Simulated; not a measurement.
# P_O in Al2O3 (R-3c), charge +1

One charge state (+1) of a substitutional impurity in Al2O3 (R-3c), run in a cell of 80 host atoms with 1 O taken out and 1 P put in.

Method: plane-wave PAW DFT, PBEsol; relaxation and single points of a defect supercell at fixed charge in a uniform background.

**1. The structure**

The cell holds 80 atoms: 32 Al, 47 O and 1 P. Cell: a = 10.278 Å, b = 10.278 Å, c = 10.278 Å, α = 55.3°, β = 55.3°, γ = 55.3°. It derives from Al2O3 (space group R-3c). Nearest the centre at fractional (0.625, 0.278, 0.472): P49 at 0.00 Å, Al2 at 1.86 Å, Al41 at 1.86 Å, Al53 at 1.97 Å, Al54 at 1.97 Å, O16 at 2.53 Å, O80 at 2.53 Å, O58 at 2.62 Å. The cell carries charge +1.

Screening for the image-charge correction: ε∞ = (3.29, 3.29, 3.26), ε0 = (9.66, 9.66, 11.75), from a response run on this crystal (DFPT, PBEsol) at that run's own cell.

The cell's shortest repeat is 9.5 Å.

**2. Relaxation, PBEsol**

Random displacements of about 0.05 Å break the site symmetry at the start, so that the relaxation can reach a distorted minimum if there is one. Forces are taken at one point at (¼, ¼, ¼). The cell holds 1 electron fewer than the neutral one, with a uniform background that keeps it neutral on the whole.

File qp1.relax/input.yaml:

```yaml
crystal:
  lattice:
    - [4.77330533, 2.75586912, 8.67524507]
    - [-4.77330533, 2.75586912, 8.67524507]
    - [0.0, -5.51173823, 8.67524507]
  atoms:
    - { symbol: Al, position: [0.3239766, 0.3239766, 0.3239766] }
    - { symbol: Al, position: [0.4260234, 0.4260234, 0.4260234] }
    - { symbol: Al, position: [0.0739766, 0.0739766, 0.0739766] }
    - { symbol: Al, position: [0.1760234, 0.1760234, 0.1760234] }
    - { symbol: O, position: [0.22208415, 0.02791585, 0.375] }
    - { symbol: O, position: [0.47208415, 0.125, 0.27791585] }
    - { symbol: O, position: [0.02791585, 0.375, 0.22208415] }
    - { symbol: O, position: [0.375, 0.22208415, 0.02791585] }
    - { symbol: O, position: [0.125, 0.27791585, 0.47208415] }
    - { symbol: O, position: [0.27791585, 0.47208415, 0.125] }
    - { symbol: Al, position: [0.3239766, 0.3239766, 0.8239766] }
    - { symbol: Al, position: [0.4260234, 0.4260234, 0.9260234] }
    - { symbol: Al, position: [0.0739766, 0.0739766, 0.5739766] }
    - { symbol: Al, position: [0.1760234, 0.1760234, 0.6760234] }
    - { symbol: O, position: [0.22208415, 0.02791585, 0.875] }
    - { symbol: O, position: [0.47208415, 0.125, 0.77791585] }
    - { symbol: O, position: [0.02791585, 0.375, 0.72208415] }
    - { symbol: O, position: [0.375, 0.22208415, 0.52791585] }
    - { symbol: O, position: [0.125, 0.27791585, 0.97208415] }
    - { symbol: O, position: [0.27791585, 0.47208415, 0.625] }
    - { symbol: Al, position: [0.3239766, 0.8239766, 0.3239766] }
    - { symbol: Al, position: [0.4260234, 0.9260234, 0.4260234] }
    - { symbol: Al, position: [0.0739766, 0.5739766, 0.0739766] }
    - { symbol: Al, position: [0.1760234, 0.6760234, 0.1760234] }
    - { symbol: O, position: [0.22208415, 0.52791585, 0.375] }
    - { symbol: O, position: [0.47208415, 0.625, 0.27791585] }
    - { symbol: O, position: [0.02791585, 0.875, 0.22208415] }
    - { symbol: O, position: [0.375, 0.72208415, 0.02791585] }
    - { symbol: O, position: [0.125, 0.77791585, 0.47208415] }
    - { symbol: O, position: [0.27791585, 0.97208415, 0.125] }
    - { symbol: Al, position: [0.3239766, 0.8239766, 0.8239766] }
    - { symbol: Al, position: [0.4260234, 0.9260234, 0.9260234] }
    - { symbol: Al, position: [0.0739766, 0.5739766, 0.5739766] }
    - { symbol: Al, position: [0.1760234, 0.6760234, 0.6760234] }
    - { symbol: O, position: [0.22208415, 0.52791585, 0.875] }
    - { symbol: O, position: [0.47208415, 0.625, 0.77791585] }
    - { symbol: O, position: [0.02791585, 0.875, 0.72208415] }
    - { symbol: O, position: [0.375, 0.72208415, 0.52791585] }
    - { symbol: O, position: [0.125, 0.77791585, 0.97208415] }
    - { symbol: O, position: [0.27791585, 0.97208415, 0.625] }
    - { symbol: Al, position: [0.8239766, 0.3239766, 0.3239766] }
    - { symbol: Al, position: [0.9260234, 0.4260234, 0.4260234] }
    - { symbol: Al, position: [0.5739766, 0.0739766, 0.0739766] }
    - { symbol: Al, position: [0.6760234, 0.1760234, 0.1760234] }
    - { symbol: O, position: [0.72208415, 0.02791585, 0.375] }
    - { symbol: O, position: [0.97208415, 0.125, 0.27791585] }
    - { symbol: O, position: [0.52791585, 0.375, 0.22208415] }
    - { symbol: O, position: [0.875, 0.22208415, 0.02791585] }
    - { symbol: P, position: [0.625, 0.27791585, 0.47208415] }
    - { symbol: O, position: [0.77791585, 0.47208415, 0.125] }
    - { symbol: Al, position: [0.8239766, 0.3239766, 0.8239766] }
    - { symbol: Al, position: [0.9260234, 0.4260234, 0.9260234] }
    - { symbol: Al, position: [0.5739766, 0.0739766, 0.5739766] }
    - { symbol: Al, position: [0.6760234, 0.1760234, 0.6760234] }
    - { symbol: O, position: [0.72208415, 0.02791585, 0.875] }
    - { symbol: O, position: [0.97208415, 0.125, 0.77791585] }
    - { symbol: O, position: [0.52791585, 0.375, 0.72208415] }
    - { symbol: O, position: [0.875, 0.22208415, 0.52791585] }
    - { symbol: O, position: [0.625, 0.27791585, 0.97208415] }
    - { symbol: O, position: [0.77791585, 0.47208415, 0.625] }
    - { symbol: Al, position: [0.8239766, 0.8239766, 0.3239766] }
    - { symbol: Al, position: [0.9260234, 0.9260234, 0.4260234] }
    - { symbol: Al, position: [0.5739766, 0.5739766, 0.0739766] }
    - { symbol: Al, position: [0.6760234, 0.6760234, 0.1760234] }
    - { symbol: O, position: [0.72208415, 0.52791585, 0.375] }
    - { symbol: O, position: [0.97208415, 0.625, 0.27791585] }
    - { symbol: O, position: [0.52791585, 0.875, 0.22208415] }
    - { symbol: O, position: [0.875, 0.72208415, 0.02791585] }
    - { symbol: O, position: [0.625, 0.77791585, 0.47208415] }
    - { symbol: O, position: [0.77791585, 0.97208415, 0.125] }
    - { symbol: Al, position: [0.8239766, 0.8239766, 0.8239766] }
    - { symbol: Al, position: [0.9260234, 0.9260234, 0.9260234] }
    - { symbol: Al, position: [0.5739766, 0.5739766, 0.5739766] }
    - { symbol: Al, position: [0.6760234, 0.6760234, 0.6760234] }
    - { symbol: O, position: [0.72208415, 0.52791585, 0.875] }
    - { symbol: O, position: [0.97208415, 0.625, 0.77791585] }
    - { symbol: O, position: [0.52791585, 0.875, 0.72208415] }
    - { symbol: O, position: [0.875, 0.72208415, 0.52791585] }
    - { symbol: O, position: [0.625, 0.77791585, 0.97208415] }
    - { symbol: O, position: [0.77791585, 0.97208415, 0.625] }
  host:
    repeats: [2, 2, 2]
    atoms:
      - { symbol: Al, position: [0.6479532, 0.6479532, 0.6479532] }
      - { symbol: Al, position: [0.8520468, 0.8520468, 0.8520468] }
      # ... 8 more atoms of the perfect host
total_charge: 1
basis:
  ecutwfc: 420
  xc_grid: 2
hamiltonian:
  xc: pbesol
  pseudopotentials: { kind: paw, paw: { folder: soft_1 }, xc_functional: pbe }
kpoints:
  mp_grid: { grid: [1, 1, 1], shift: [0.25, 0.25, 0.25] }
scf:
  occupations: { method: fixed }
  max_iter: 100
output:
  forces: true
  charged_corrections:
    epsilon: [3.29, 3.29, 3.26]
    static_epsilon: [9.66, 9.66, 11.75]
    defect_position: [0.625, 0.277916, 0.472084]
relax:
  f_tol: 0.02
  max_steps: 80
  random_displacement: { amplitude: 0.05, seed: 4405 }
checkpoint:
  write: "../qp1.relax.run"
  compress: false
  write_wavefunctions: true
  write_every: 100000
```

The run is started by

```bash
dft run input.yaml --threads 4 --pin off --max-ram 7536MiB --backend cpu --events-out ev --progress --plain --runs-dir out
```

Numbers of over 12 decimals in the logs are rounded to 6 here.

The program printed:

```text
[... repeated set-up lines and file paths are left out, and long positions are rounded to six places ...]
Engine: dft, aarch64-unknown-linux-gnu
Pseudopotentials: kind: paw
Pseudopotential: Al, paw, valence charge 3, recommended cutoff 420 eV (normal), soft_1/Al.paw
Pseudopotential: O, paw, valence charge 6, recommended cutoff 420 eV (normal), soft_1/O.paw
Pseudopotential: P, paw, valence charge 5, recommended cutoff 420 eV (normal), soft_1/P.paw
Functional definition: PBEsol
  exchange = pbesol_x
  correlation = pbesol_c
Crystal: 80 atoms, lattice volume = 684.717 Å³
Basis set: ecut = 420 eV, 13355 PW (Γ), exchange–correlation on 144×144×144 points (8 copies of the dense FFT grid, shifted against one another)
Bands: 271, of which v1, the nominal top of the filled ones, is band 191 counted from 1 (190 counted from 0)
Symmetry: 1 space group operations
k-points: 1
Non-local potential: Al, projectors of the file, l = 0: 2, l = 1: 2, l = 2: 1
Non-local potential: O, projectors of the file, l = 0: 2, l = 1: 2, l = 2: 1
Non-local potential: P, projectors of the file, l = 0: 2, l = 1: 2, l = 2: 1
PAW form: soft (Blöchl's): semilocal exchange-correlation on the pseudo side does not see the compensation charge
PAW frozen core: Al, regenerated for the run's functional, and the local potential with it (the file was generated under x = pbe(κ = 0.804, μ = 0.219515), c = pbe(β = 0.066725))
PAW frozen core: O, regenerated for the run's functional, and the local potential with it (the file was generated under x = pbe(κ = 0.804, μ = 0.219515), c = pbe(β = 0.066725))
PAW frozen core: P, regenerated for the run's functional, and the local potential with it (the file was generated under x = pbe(κ = 0.804, μ = 0.219515), c = pbe(β = 0.066725))
PAW one-centre angular grid: Al, 110 points (default); XC on 64 Gauss nodes
PAW one-centre angular grid: O, 110 points (default); XC on 64 Gauss nodes
PAW one-centre angular grid: P, 110 points (default); XC on 64 Gauss nodes
Initial density: superposition of atomic densities (chi_scale 0.1, normalization cell, long waves kept (reshape's long-wave potential 0.42 eV rms))
Initial wavefunctions: pseudopotential atomic-orbital guess
Functional: x = pbesol(κ = 0.804, μ = 0.123457), c = pbesol(β = 0.046)
SCF iter   1: F=—  HF=-44033.841267 eV  |F-HF|=—  |Δ(HF+E_count)|=         —  Δρ=1.18e-1  dr2=1.07e2  ethr=3.10e-3  ⟨swp⟩=6.0  Hψ=846  notcnv=0  defer=77
preconditioner: auto → Resta (q_TF=auto, 2.475 Å⁻¹)  ε∞=3.4  [insulator: Δε(μ)=0.040 eV  Ē_g=18.011 eV  n_scr=174 (ndim 8)  ℏωp=27.7 eV  f_vac=0.000  ε∞_Penn≈3.4]
SCF iter   2: F=—  HF=-44007.023637 eV  |F-HF|=—  |Δ(HF+E_count)|=    2.68e1  Δρ=4.54e-2  dr2=9.91e0  ethr=3.10e-3  ⟨swp⟩=3.0  Hψ=483  notcnv=0  defer=78
SCF iter   3: F=—  HF=-44004.717710 eV  |F-HF|=—  |Δ(HF+E_count)|=    2.31e0  Δρ=2.46e-2  dr2=2.34e0  ethr=2.60e-3  ⟨swp⟩=3.0  Hψ=437  notcnv=0  defer=77
SCF iter   4: F=—  HF=-44004.677637 eV  |F-HF|=—  |Δ(HF+E_count)|=   4.01e-2  Δρ=2.06e-2  dr2=3.17e0  ethr=6.13e-4  ⟨swp⟩=3.0  Hψ=353  notcnv=0  defer=78
SCF iter   5: F=—  HF=-44004.371396 eV  |F-HF|=—  |Δ(HF+E_count)|=   3.06e-1  Δρ=1.05e-2  dr2=7.69e-1  ethr=6.13e-4  ⟨swp⟩=3.0  Hψ=311  notcnv=0  defer=78
SCF iter   6: F=—  HF=-44004.268081 eV  |F-HF|=—  |Δ(HF+E_count)|=   1.03e-1  Δρ=3.65e-3  dr2=1.05e-1  ethr=2.01e-4  ⟨swp⟩=2.0  Hψ=282  notcnv=0  defer=78
SCF iter   7: F=—  HF=-44004.251583 eV  |F-HF|=—  |Δ(HF+E_count)|=   1.65e-2  Δρ=1.96e-3  dr2=2.75e-2  ethr=2.75e-5  ⟨swp⟩=2.0  Hψ=345  notcnv=0  defer=78
SCF iter   8: F=—  HF=-44004.252854 eV  |F-HF|=—  |Δ(HF+E_count)|=   1.27e-3  Δρ=3.32e-3  dr2=8.35e-2  ethr=7.20e-6  ⟨swp⟩=2.0  Hψ=345  notcnv=0  defer=78  recentre
SCF iter   9: F=—  HF=-44004.254396 eV  |F-HF|=—  |Δ(HF+E_count)|=   1.54e-3  Δρ=4.37e-3  dr2=1.47e-1  ethr=7.20e-6  ⟨swp⟩=2.0  Hψ=345  notcnv=0  defer=78
SCF iter  10: F=—  HF=-44004.251955 eV  |F-HF|=—  |Δ(HF+E_count)|=   2.44e-3  Δρ=3.45e-3  dr2=9.25e-2  ethr=7.20e-6  ⟨swp⟩=2.0  Hψ=200  notcnv=0  defer=78
SCF iter  11: F=—  HF=-44004.250367 eV  |F-HF|=—  |Δ(HF+E_count)|=   1.59e-3  Δρ=1.84e-3  dr2=2.63e-2  ethr=7.20e-6  ⟨swp⟩=2.0  Hψ=200  notcnv=0  defer=78
SCF iter  12: F=—  HF=-44004.249773 eV  |F-HF|=—  |Δ(HF+E_count)|=   5.94e-4  Δρ=5.80e-4  dr2=2.58e-3  ethr=6.87e-6  ⟨swp⟩=1.0  Hψ=199  notcnv=0  defer=78
SCF iter  13: F=—  HF=-44004.250220 eV  |F-HF|=—  |Δ(HF+E_count)|=   4.46e-4  Δρ=5.94e-4  dr2=2.69e-3  ethr=6.74e-7  ⟨swp⟩=1.0  Hψ=271  notcnv=0  defer=78
SCF iter  14: F=—  HF=-44004.250156 eV  |F-HF|=—  |Δ(HF+E_count)|=   6.39e-5  Δρ=5.63e-5  dr2=2.14e-5  ethr=6.74e-7  ⟨swp⟩=1.0  Hψ=199  notcnv=0  defer=78
SCF iter  15: F=—  HF=-44004.250154 eV  |F-HF|=—  |Δ(HF+E_count)|=   1.45e-6  Δρ=7.28e-5  dr2=3.95e-5  ethr=2.62e-9  ⟨swp⟩=5.0  Hψ=660  notcnv=0
SCF iter  16: F=-44004.250151 eV  HF=-44004.250154 eV  |F-HF|=2.87e-6  |Δ(HF+E_count)|=   9.57e-7  Δρ=2.28e-5  dr2=3.81e-6  ethr=2.62e-9  ⟨swp⟩=2.0  Hψ=618  notcnv=0
SCF 1 converged in 16 iterations: F = -44004.250151 eV  dr2 = 3.81e-6
  greatest PAW one-centre occupation: 0.861 electrons in one spin orbital (limit 2), on the P atom at site 48 (counted from 0), in its partial waves of l = 0
relax step   1: F+E_penalty+E_count = -44004.25015066 eV  Δ(F+E_penalty+E_count) = +0.000e0 eV  max|allowed force component| = 1.072e1 eV/Å  Δτ_max = 0.0000 Å  (16 SCF iters, dr2 threshold 1.00e-5 eV, accepted)
[... the SCF cycles and remarks between the steps are left out from here to the last step ...]
relax step   2: F+E_penalty+E_count = -44009.68199969 eV  Δ(F+E_penalty+E_count) = -5.432e0 eV  max|allowed force component| = 3.673e0 eV/Å  Δτ_max = 0.1938 Å  (7 SCF iters, dr2 threshold 1.00e-4 eV, accepted)
relax step   3: F+E_penalty+E_count = -44011.75497519 eV  Δ(F+E_penalty+E_count) = -2.073e0 eV  max|allowed force component| = 8.191e-1 eV/Å  Δτ_max = 0.2000 Å  (6 SCF iters, dr2 threshold 1.00e-4 eV, accepted)
relax step   4: F+E_penalty+E_count = -44011.99102929 eV  Δ(F+E_penalty+E_count) = -2.361e-1 eV  max|allowed force component| = 4.512e-1 eV/Å  Δτ_max = 0.0845 Å  (6 SCF iters, dr2 threshold 4.19e-5 eV, accepted)
relax step   5: F+E_penalty+E_count = -44012.01555208 eV  Δ(F+E_penalty+E_count) = -2.452e-2 eV  max|allowed force component| = 3.694e-1 eV/Å  Δτ_max = 0.0688 Å  (6 SCF iters, dr2 threshold 1.27e-5 eV, accepted)
relax step   6: F+E_penalty+E_count = -44012.07136988 eV  Δ(F+E_penalty+E_count) = -5.582e-2 eV  max|allowed force component| = 3.335e-1 eV/Å  Δτ_max = 0.0371 Å  (5 SCF iters, dr2 threshold 4.14e-5 eV, accepted)
relax step   7: F+E_penalty+E_count = -44012.20296411 eV  Δ(F+E_penalty+E_count) = -1.316e-1 eV  max|allowed force component| = 4.924e-1 eV/Å  Δτ_max = 0.1425 Å  (6 SCF iters, dr2 threshold 7.45e-5 eV, accepted)
relax step   8: F+E_penalty+E_count = -44011.92051441 eV  Δ(F+E_penalty+E_count) = +2.824e-1 eV  max|allowed force component| = 3.086e0 eV/Å  Δτ_max = 0.1949 Å  (6 SCF iters, dr2 threshold 1.00e-4 eV, rejected (line search))
relax step   9: F+E_penalty+E_count = -44012.32734816 eV  Δ(F+E_penalty+E_count) = -1.244e-1 eV  max|allowed force component| = 3.032e-1 eV/Å  Δτ_max = 0.0634 Å  (8 SCF iters, accepted)
relax step  10: F+E_penalty+E_count = -44012.37910872 eV  Δ(F+E_penalty+E_count) = -5.176e-2 eV  max|allowed force component| = 1.511e-1 eV/Å  Δτ_max = 0.0847 Å  (5 SCF iters, dr2 threshold 3.49e-5 eV, accepted)
relax step  11: F+E_penalty+E_count = -44012.38921571 eV  Δ(F+E_penalty+E_count) = -1.011e-2 eV  max|allowed force component| = 7.363e-2 eV/Å  Δτ_max = 0.0211 Å  (5 SCF iters, dr2 threshold 5.67e-6 eV, accepted)
relax step  12: F+E_penalty+E_count = -44012.39026356 eV  Δ(F+E_penalty+E_count) = -1.048e-3 eV  max|allowed force component| = 3.022e-2 eV/Å  Δτ_max = 0.0054 Å  (5 SCF iters, dr2 threshold 1.29e-6 eV, accepted)
SCF iter   1: F=—  HF=-44012.389908 eV  |F-HF|=—  |Δ(HF+E_count)|=         —  Δρ=9.47e-5  dr2=5.44e-5  ethr=1.84e-7  ⟨swp⟩=4.0  Hψ=529  notcnv=0  defer=78
SCF iter   2: F=—  HF=-44012.390349 eV  |F-HF|=—  |Δ(HF+E_count)|=   4.41e-4  Δρ=4.80e-5  dr2=1.37e-5  ethr=1.42e-8  ⟨swp⟩=2.0  Hψ=281  notcnv=0  defer=74
SCF iter   3: F=—  HF=-44012.390345 eV  |F-HF|=—  |Δ(HF+E_count)|=   3.87e-6  Δρ=1.70e-5  dr2=1.35e-6  ethr=3.60e-9  ⟨swp⟩=2.0  Hψ=341  notcnv=0  defer=74
SCF iter   4: F=—  HF=-44012.390345 eV  |F-HF|=—  |Δ(HF+E_count)|=   2.88e-7  Δρ=4.52e-6  dr2=1.12e-7  ethr=3.53e-10  ⟨swp⟩=2.0  Hψ=388  notcnv=0  defer=74
SCF iter   5: F=-44012.390345 eV  HF=-44012.390345 eV  |F-HF|=5.43e-9  |Δ(HF+E_count)|=   1.37e-8  Δρ=1.34e-6  dr2=9.82e-9  ethr=2.62e-11  ⟨swp⟩=4.0  Hψ=660  notcnv=0
SCF 13 converged in 5 iterations: F = -44012.390345 eV  dr2 = 9.82e-9
relax step  13: F+E_penalty+E_count = -44012.39034458 eV  Δ(F+E_penalty+E_count) = -8.103e-5 eV  max|allowed force component| = 5.223e-3 eV/Å  Δτ_max = 0.0013 Å  (5 SCF iters, accepted)
NSCF: frozen V_eff on 1 k-points
the band table was solved once a step of the walk had ended and its energy, with any forces and stress, was formed, with the checks that follow a solve (1413 applications of the Hamiltonian). They found nothing against the state; [...]
SCF converged after 5 iterations
Free energy (F): -44012.390345 eV
Harris-Foulkes:  -44012.390345 eV  (|F-HF|=5.43e-9)
Internal energy: -44012.390345 eV  (E = F + TS)
E sigma→0 (E₀):  -44012.390345 eV
Fermi energy:    9.677465 eV
--- Per-component energies (eV) ---
  E_band       = 513.364843
  E_kinetic    = 9000.316589
  E_local      = -15497.112366  (includes V_loc(G=0)·N_el)
  E_nonlocal   = 2812.781515
  E_hartree    = 5885.264691
  E_xc         = -4679.126751
  E_vxc        = -5381.278295  (∫ρ·V_xc dr)
  E_paw        = -22567.177273  (= ΣΔE_a)
  E_vpaw       = -2191.911955  (= ΣTr[D̂ρ^β])
  E_aug_tail   = 0.037170  (compensation charges beyond the density's cutoff)
  E_ewald      = -18969.690997
  E_core_change = 2.317078  (= ΣΔE_core)
  E_smearing   = -0.000000  (= −TS)
  E_closure    = -0.000000  (closes the sum)
  E_deformation_potential = 18.769688  (in the stress; not in F)
  Σ components = -44012.390345   (vs F -44012.390345, Δ=0.00e0)
--- Forces (eV/Å), atoms counted from 1 ---
  atom   1  Al     0.00011433     0.00096571     0.00046407
  atom   2  Al    -0.00194120     0.00035082    -0.00416207
  [... 13 atoms left out ...]
  atom  16  O      0.00022319     0.00011729     0.00068017
  [... 1 atom left out ...]
  atom  18  O     -0.00049883    -0.00000440    -0.00036932
  [... 22 atoms left out ...]
  atom  41  Al    -0.00074580    -0.00038912    -0.00272924
  [... 3 atoms left out ...]
  atom  45  O      0.00156968     0.00002600    -0.00145782
  [... 3 atoms left out ...]
  atom  49  P      0.00208192     0.00000294     0.00522326
  [... 3 atoms left out ...]
  atom  53  Al     0.00030535    -0.00164111    -0.00456185
  atom  54  Al    -0.00041926     0.00118430     0.00374283
  [... 3 atoms left out ...]
  atom  58  O     -0.00009435    -0.00043374    -0.00013861
  [... 21 atoms left out ...]
  atom  80  O      0.00044164     0.00027569    -0.00092387
  max |Σ_I F_I| component: 1.60e-5 eV/Å
--- Charged-cell corrections in eV (Makov–Payne, q = +1.000 e, ε = [9.660, 9.660, 11.750]) ---
  F (periodic)     = -44012.390345  (uncorrected; the corrections below are reported, never added to it)
  E_corr1          = +0.228800  (monopole, q²α_M/2ε̄L, of the cell on which ε is isotropic)
  F Makov-Payne    = -44012.161545  (F + E_corr1; no measured alignment; for a localised charge, not one spread in a band: unchecked)
  no potential alignment in this run, which stands beside a crystal: run the host's input off dft write-host-input, and read the two finished runs by dft place-levels (neither reads a slab, a wire or a sheet, whose cell leaves a vacuum)
--- Band table (eV) ---
  k-point 0: bands = ["-11.4669", "-10.9796", "-10.7203", "-10.5473", [... 263 left out ...] "20.5481", "20.6064", "20.6635", "20.7126"]
--- Relaxed structure (13 steps of the walk, 12 accepted, 0 SCFs on fresh bases) ---
  F+E_penalty+E_count = -44012.39034458 eV   max|allowed force component| = 5.223e-3 eV/Å
  atoms:
    - { symbol: Al, position: [0.320665, 0.318293, 0.328755] }
    - { symbol: Al, position: [0.387280, 0.456618, 0.416295] }
    [... 13 atoms left out ...]
    - { symbol: O, position: [0.466857, 0.112860, 0.790931] }
    [... 1 atom left out ...]
    - { symbol: O, position: [0.364383, 0.222237, 0.530285] }
    [... 22 atoms left out ...]
    - { symbol: Al, position: [0.855421, 0.330899, 0.300541] }
    [... 3 atoms left out ...]
    - { symbol: O, position: [0.716002, 0.035926, 0.382540] }
    [... 3 atoms left out ...]
    - { symbol: P, position: [0.605819, 0.319443, 0.480503] }
    [... 3 atoms left out ...]
    - { symbol: Al, position: [0.557959, 0.071998, 0.589076] }
    - { symbol: Al, position: [0.713000, 0.139527, 0.682389] }
    [... 3 atoms left out ...]
    - { symbol: O, position: [0.889591, 0.217284, 0.527398] }
    [... 21 atoms left out ...]
    - { symbol: O, position: [0.785172, 0.956519, 0.635214] }
```

Run time: 3.1 min. Hardware: 4 threads of Arm Neoverse N1, shared host; peak memory 1.4 GiB; 12 min of CPU time.

Step by step:

```csv
step,energy less that of the first step (eV),largest force component (eV/Å)
1,0.0000,10.7177
2,-5.4318,3.6735
3,-7.5048,0.8191
4,-7.7409,0.4512
5,-7.7654,0.3694
6,-7.8212,0.3335
7,-7.9528,0.4924
8,-7.6704,3.0864
9,-8.0772,0.3032
10,-8.1290,0.1511
11,-8.1391,0.0736
12,-8.1401,0.0302
13,-8.1402,0.0052
```

Relaxation step 8 was tried and not accepted.

The atoms that moved most (Å, from the sites as typed, ahead of the random displacement, the mean shift of all atoms taken out):

```csv
atom,dx,dy,dz,length
O57,0.144,0.375,-0.440,0.596
P49,-0.290,0.017,0.269,0.396
Al2,-0.331,0.033,-0.153,0.366
Al54,0.350,-0.032,0.061,0.357
Al41,0.117,0.237,0.132,0.295
O65,0.009,0.136,0.127,0.186
O25,-0.125,-0.053,-0.070,0.153
Al53,-0.067,-0.131,-0.023,0.149
```

The largest force component ends at 0.0052 eV/Å, within the tolerance of 0.02 eV/Å. The energy fell by 8.14 eV, counted from the randomly displaced start.

Neighbours of P49 at the end:

```csv
atom,distance (Å)
O57,1.848
Al2,2.120
Al41,2.172
Al54,2.204
Al53,2.351
O65,2.625
O16,2.700
O58,2.717
O20,2.751
```

Among the atoms that came to bonding distance: O57–P49 1.85 Å (from 2.73).

(Continued in part 2 of 2.)

[Logs are printed without paths, hosts, clocks, repeated set-up lines and the standing remarks that a program may print on its own settings, such as how far it seeks lower states.]

[Hosts, paths, dates, database ids (printed as entryN), source tags and the programs' standing remarks are cut or masked in the printed files.]

[A defect's name tells the site on which it was built; relaxed atoms can leave that site.]

[For some hosts the program warned that the k-mesh of the response run may be too coarse for force constants and the static dielectric constant; such warnings are not shown here.]
